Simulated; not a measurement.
# SrClF (P4/nmm): the host for defect calculations, part 2 of 2

Before any defect goes in: SrClF (P4/nmm) at rest, and how it screens a charge.

Plane-wave PAW DFT, PBEsol; relaxation of the host's cell and atoms; PAW set soft_1 (the session's first sound run).

So far. Step 3 (Dielectric tensors of the host): The principal values of the electronic dielectric tensor are 2.95, 3.01 and 3.01. The principal values of the static dielectric tensor are 8.62, 8.94 and 8.94.

## Step 5: Self-consistent run

This step: plane-wave PAW DFT, PBEsol; single point of the defect-free supercell, a test of its k-points; PAW set soft_1.

System of this step: SrClF (P4/nmm). Symmetry: P4/nmm, No. 129, tetragonal system. The conventional cell has a = 4.085 Å, b = 4.085 Å, c = 6.913 Å, α = 90.00°, β = 90.00°, γ = 90.00°. Nearest to Sr lie 4 F at 2.47 Å and 6 Cl at 3.06 to 3.86 Å. Nearest to Cl lie 6 Sr at 3.06 to 3.86 Å. Nearest to F lie 4 Sr at 2.47 Å. Farther neighbours and most contacts between anions are not listed.

pristine.sampling/input.yaml reads:

```yaml
crystal:
  lattice:
    - [-4.085444648, 4.085444648, 6.913120488]
    - [4.085444648, -4.085444648, 6.913120488]
    - [4.085444648, 4.085444648, -6.913120488]
  atoms:
    - { symbol: Sr, position: [0.1493449928, 0.3993449928, 0.75] }
    - { symbol: Sr, position: [0.1493449928, 0.8993449928, 0.25] }
    - { symbol: Sr, position: [0.6493449928, 0.3993449928, 0.25] }
    - { symbol: Sr, position: [0.6493449928, 0.8993449928, 0.75] }
    - { symbol: Sr, position: [0.1006550072, 0.3506550072, 0.25] }
    - { symbol: Sr, position: [0.1006550072, 0.8506550072, 0.75] }
    - { symbol: Sr, position: [0.6006550072, 0.3506550072, 0.75] }
    - { symbol: Sr, position: [0.6006550072, 0.8506550072, 0.25] }
    - { symbol: Cl, position: [0.3218077141, 0.0718077141, 0.75] }
    - { symbol: Cl, position: [0.3218077141, 0.5718077141, 0.25] }
    - { symbol: Cl, position: [0.8218077141, 0.0718077141, 0.25] }
    - { symbol: Cl, position: [0.8218077141, 0.5718077141, 0.75] }
    - { symbol: Cl, position: [0.4281922859, 0.1781922859, 0.25] }
    - { symbol: Cl, position: [0.4281922859, 0.6781922859, 0.75] }
    - { symbol: Cl, position: [0.9281922859, 0.1781922859, 0.75] }
    - { symbol: Cl, position: [0.9281922859, 0.6781922859, 0.25] }
    - { symbol: F, position: [0.25, 0.25, 0.5] }
    - { symbol: F, position: [0.25, 0.75, 0.0] }
    - { symbol: F, position: [0.75, 0.25, 0.0] }
    - { symbol: F, position: [0.75, 0.75, 0.5] }
    - { symbol: F, position: [0.0, 0.0, 0.0] }
    - { symbol: F, position: [0.0, 0.5, 0.5] }
    - { symbol: F, position: [0.5, 0.0, 0.5] }
    - { symbol: F, position: [0.5, 0.5, 0.0] }
basis:
  ecutwfc: 420
  xc_grid: 2
hamiltonian:
  xc: pbesol
  pseudopotentials: { kind: paw, paw: { folder: soft_1 }, xc_functional: pbe }
kpoints:
  mp_grid: { grid: [1, 1, 1] }
scf:
  occupations: { method: fermi_dirac, width: 0.01 }
  max_iter: 80
```

Run with:

```console
dft run input.yaml --threads 4 --pin off --max-ram 7536MiB --backend cpu --events-out ev --progress --plain --runs-dir out
```

Numbers of over 12 decimals in the logs are rounded to 6 here.

The program printed:

```text
[...]
Crystal: 24 atoms, lattice volume = 461.544 Å³
Basis set: ecut = 420 eV, 9051 PW (Γ), exchange–correlation on 128×128×128 points (8 copies of the dense FFT grid, shifted against one another)
Bands: 120, of which v1, the nominal top of the filled ones, is band 96 counted from 1 (95 counted from 0)
Symmetry: 64 space group operations
[...]
k-points: 1
[...]
SCF iter   1: F=—  HF=-42912.017324 eV  |F-HF|=—  |Δ(HF+E_count)|=         —  Δρ=1.60e-1  dr2=1.17e2  ethr=3.10e-3  ⟨swp⟩=14.0  Hψ=822  notcnv=0  defer=5
[...]
SCF iter   9: F=-42883.774000 eV  HF=-42883.774000 eV  |F-HF|=1.59e-9  |Δ(HF+E_count)|=   5.82e-7  Δρ=3.13e-6  dr2=5.46e-8  ethr=2.40e-10  ⟨swp⟩=4.0  Hψ=345  notcnv=0
SCF 1 converged in 9 iterations: F = -42883.774000 eV  dr2 = 5.46e-8
[...]
SCF converged after 9 iterations
Free energy (F): -42883.774000 eV
[...]
Internal energy: -42883.774000 eV  (E = F + TS)
E sigma→0 (E₀):  -42883.774000 eV
Fermi energy:    7.654866 eV
[...]
```

Run time: 5.1 s. Hardware: 4 threads of Arm Neoverse N1, shared host; peak memory 0.52 GiB; 9.5 s of CPU time.

Numbers from this step:

- energy over dense mesh: 0.02214 eV/atom

## Step 6: Defect free supercell relaxed from displaced atoms

This step: plane-wave PAW DFT, PBEsol; relaxation of the defect-free supercell from random displacements, a test of the host's stability; PAW set soft_1.

pristine.rattled/input.yaml, as its differences from pristine.sampling/input.yaml of step 5:

```diff
@@ -41 +41,12 @@
   max_iter: 80
+output:
+  forces: true
+relax:
+  f_tol: 0.01
+  max_steps: 120
+  random_displacement: { amplitude: 0.08, seed: 9490 }
+checkpoint:
+  write: "../pristine.rattled.run"
+  compress: false
+  write_wavefunctions: false
+  write_every: 100000
```

The program printed:

```text
[...]
Crystal: 24 atoms, lattice volume = 461.544 Å³
Basis set: ecut = 420 eV, 9051 PW (Γ), exchange–correlation on 128×128×128 points (8 copies of the dense FFT grid, shifted against one another)
Bands: 120, of which v1, the nominal top of the filled ones, is band 96 counted from 1 (95 counted from 0)
Symmetry: 1 space group operations
k-points: 1
[...]
SCF iter   1: F=—  HF=-42911.561204 eV  |F-HF|=—  |Δ(HF+E_count)|=         —  Δρ=1.60e-1  dr2=1.17e2  ethr=3.10e-3  ⟨swp⟩=14.0  Hψ=824  notcnv=0
[...]
SCF iter  10: F=-42883.381229 eV  HF=-42883.381229 eV  |F-HF|=4.35e-7  |Δ(HF+E_count)|=   1.16e-7  Δρ=1.54e-5  dr2=6.57e-7  ethr=1.30e-9  ⟨swp⟩=5.0  Hψ=427  notcnv=0
SCF 1 converged in 10 iterations: F = -42883.381229 eV  dr2 = 6.57e-7
[...]
relax step   1: F+E_penalty+E_count = -42883.38122879 eV  Δ(F+E_penalty+E_count) = +0.000e0 eV  max|allowed force component| = 8.308e-1 eV/Å  Δτ_max = 0.0000 Å  (10 SCF iters, dr2 threshold 2.50e-6 eV, accepted)
[...]
relax step   2: F+E_penalty+E_count = -42883.52580978 eV  Δ(F+E_penalty+E_count) = -1.446e-1 eV  max|allowed force component| = 9.393e-1 eV/Å  Δτ_max = 0.1640 Å  (6 SCF iters, dr2 threshold 4.31e-5 eV, accepted)
relax step   3: F+E_penalty+E_count = -42883.77424960 eV  Δ(F+E_penalty+E_count) = -2.484e-1 eV  max|allowed force component| = 1.687e-2 eV/Å  Δτ_max = 0.0926 Å  (6 SCF iters, dr2 threshold 5.51e-5 eV, accepted)
relax step   4: F+E_penalty+E_count = -42883.77425319 eV  Δ(F+E_penalty+E_count) = -3.590e-6 eV  max|allowed force component| = 1.601e-2 eV/Å  Δτ_max = 0.0000 Å  (5 SCF iters, accepted)
SCF iter   1: F=—  HF=-42883.773807 eV  |F-HF|=—  |Δ(HF+E_count)|=         —  Δρ=3.65e-4  dr2=5.96e-4  ethr=7.26e-6  ⟨swp⟩=4.0  Hψ=215  notcnv=0  defer=17
[...]
SCF iter   6: F=-42883.774540 eV  HF=-42883.774540 eV  |F-HF|=7.49e-9  |Δ(HF+E_count)|=   9.69e-9  Δρ=1.78e-6  dr2=1.11e-8  ethr=5.21e-11  ⟨swp⟩=5.0  Hψ=405  notcnv=0
SCF 5 converged in 6 iterations: F = -42883.774540 eV  dr2 = 1.11e-8
relax step   5: F+E_penalty+E_count = -42883.77453952 eV  Δ(F+E_penalty+E_count) = -2.863e-4 eV  max|allowed force component| = 6.685e-4 eV/Å  Δτ_max = 0.0053 Å  (6 SCF iters, accepted)
SCF converged after 6 iterations
Free energy (F): -42883.774540 eV
[...]
Internal energy: -42883.774540 eV  (E = F + TS)
E sigma→0 (E₀):  -42883.774540 eV
Fermi energy:    7.653126 eV
[...]
--- Forces (eV/Å), atoms counted from 1 ---
  atom   1  Sr    -0.00005785    -0.00002527    -0.00054662
  atom   2  Sr     0.00001975     0.00006481    -0.00036504
  atom   3  Sr     0.00002888    -0.00007528    -0.00049675
  atom   4  Sr     0.00004818    -0.00007853    -0.00023023
  atom   5  Sr    -0.00009651    -0.00017008     0.00045340
  atom   6  Sr    -0.00000161     0.00002346     0.00067003
  atom   7  Sr     0.00011033    -0.00017519     0.00020050
  atom   8  Sr    -0.00016874     0.00007194     0.00021587
  atom   9  Cl    -0.00033928     0.00015008     0.00003027
  atom  10  Cl     0.00024386    -0.00009017    -0.00027200
  atom  11  Cl     0.00024914    -0.00021938    -0.00060204
  atom  12  Cl    -0.00004853     0.00035327    -0.00041840
  atom  13  Cl    -0.00012996    -0.00038533     0.00003998
  atom  14  Cl    -0.00008381    -0.00003072     0.00057405
  atom  15  Cl    -0.00024839     0.00024517     0.00011036
  atom  16  Cl     0.00019597     0.00014068     0.00029235
  atom  17  F      0.00003849    -0.00022949     0.00002920
  atom  18  F      0.00008618    -0.00004900     0.00008760
  atom  19  F      0.00023290    -0.00024672     0.00022163
  atom  20  F      0.00002473     0.00030665    -0.00017141
  atom  21  F     -0.00005617     0.00017882    -0.00045051
  atom  22  F      0.00004645     0.00001995     0.00014535
  atom  23  F      0.00001710     0.00004947     0.00051723
  atom  24  F     -0.00010062     0.00008457     0.00000150
  max |Σ_I F_I| component: 8.63e-5 eV/Å
--- Relaxed structure (5 steps of the walk, 5 accepted, 0 SCFs on fresh bases) ---
  F+E_penalty+E_count = -42883.77453952 eV   max|allowed force component| = 6.685e-4 eV/Å
  atoms:
    - { symbol: Sr, position: [0.148899, 0.398983, 0.751215] }
    - { symbol: Sr, position: [0.148886, 0.898974, 0.251207] }
    - { symbol: Sr, position: [0.648894, 0.398978, 0.251206] }
    - { symbol: Sr, position: [0.648885, 0.898966, 0.751206] }
    - { symbol: Sr, position: [0.100546, 0.350623, 0.251219] }
    - { symbol: Sr, position: [0.100528, 0.850621, 0.751206] }
    - { symbol: Sr, position: [0.600550, 0.350619, 0.751216] }
    - { symbol: Sr, position: [0.600536, 0.850636, 0.251214] }
    - { symbol: Cl, position: [0.321136, 0.071264, 0.751226] }
    - { symbol: Cl, position: [0.321173, 0.571224, 0.251201] }
    - { symbol: Cl, position: [0.821198, 0.071233, 0.251203] }
    - { symbol: Cl, position: [0.821147, 0.571282, 0.751198] }
    - { symbol: Cl, position: [0.428312, 0.178353, 0.251252] }
    - { symbol: Cl, position: [0.428247, 0.678353, 0.751218] }
    - { symbol: Cl, position: [0.928234, 0.178382, 0.751200] }
    - { symbol: Cl, position: [0.928262, 0.678323, 0.251186] }
    - { symbol: F, position: [0.249731, 0.249797, 0.501220] }
    - { symbol: F, position: [0.249711, 0.749800, 0.001214] }
    - { symbol: F, position: [0.749712, 0.249779, 0.001206] }
    - { symbol: F, position: [0.749710, 0.749812, 0.501196] }
    - { symbol: F, position: [-0.000272, -0.000182, 0.001205] }
    - { symbol: F, position: [-0.000291, 0.499795, 0.501207] }
    - { symbol: F, position: [0.499693, -0.000220, 0.501211] }
    - { symbol: F, position: [0.499719, 0.499806, 0.001212] }
```

It took 16 s on 4 threads; peak memory 0.54 GiB.

Step by step:

```tsv
step	energy less that of the first step (eV)	largest force component (eV/Å)
1	0.0000	0.8308
2	-0.1446	0.9393
3	-0.3930	0.0169
4	-0.3930	0.0160
5	-0.3933	0.0007
```

The relaxed structure:

```xyz
24
Lattice="-4.0854 4.0854 6.9131 4.0854 -4.0854 6.9131 4.0854 4.0854 -6.9131" Properties=species:S:1:pos:R:3 pbc="T T T"
Sr    4.0908    2.0473   -1.4057
Sr    4.0907   -2.0382    5.5074
Sr    0.0053    2.0473    5.5074
Sr    4.0907    2.0473    5.5073
Sr    2.0480    0.0047    1.3823
Sr    6.1335    0.0045    1.3822
Sr    2.0480    4.0901    1.3823
Sr    2.0481    0.0046    8.2955
Cl    2.0483    4.0899   -2.4806
Cl    2.0478    0.0047    4.4327
Cl   -2.0377    4.0902    4.4329
Cl    2.0482    4.0898    4.4329
Cl    0.0053    2.0477    2.4570
Cl    4.0909    2.0473    2.4568
Cl    0.0055    6.1325    2.4570
Cl    0.0051    2.0473    9.3700
F     2.0480    2.0474   -0.0117
F     2.0480   -2.0381    6.9013
F    -2.0375    2.0474    6.9013
F     2.0480    2.0472    6.9015
F     0.0053    0.0046   -0.0115
F     4.0907    0.0046   -0.0118
F     0.0053    4.0900   -0.0120
F     0.0053    0.0046    6.9015
```

The relaxation ends 16 meV an atom lower than the displaced start, with a largest force component of 6.7e-4 eV/Å.

## Step 7: Outcome

```
primitive cell vectors, lengths                                     : 4.085, 4.085, 6.913 Å
electronic dielectric constant                                      : (3.01, 3.01, 2.95) along x, y and z
static dielectric constant                                          : (8.94, 8.94, 8.62) along x, y and z
gap on the k-mesh of the response run (PBEsol)                      : 5.73 eV
symmetric supercell less the displaced and relaxed one              : 0.000 eV
energy an atom at the zone centre alone less that on the dense mesh : 0.022 eV
```

What this shows: Step 6: The energy fell by 0.393 eV from the randomly displaced start; against the sites as typed, Cl9 ends farthest off, by 0.01 Å, once the mean shift is taken out. The displaced cell ends within 0.01 eV of the symmetric one, so no lower structure shows in this supercell. The k-mesh can miss the band edges, so this gap is an upper bound at this level. All at zero temperature.

[Logs are printed without paths, hosts, clocks, repeated set-up lines and the standing remarks that a program may print on its own settings, such as how far it seeks lower states.]

[Hosts, paths, dates, database ids (printed as entryN), source tags and the programs' standing remarks are cut or masked in the printed files.]

[Runs of the host that timed out are not shown.]

[For some hosts the program warned that the k-mesh of the response run may be too coarse for force constants and the static dielectric constant; such warnings are not always shown.]
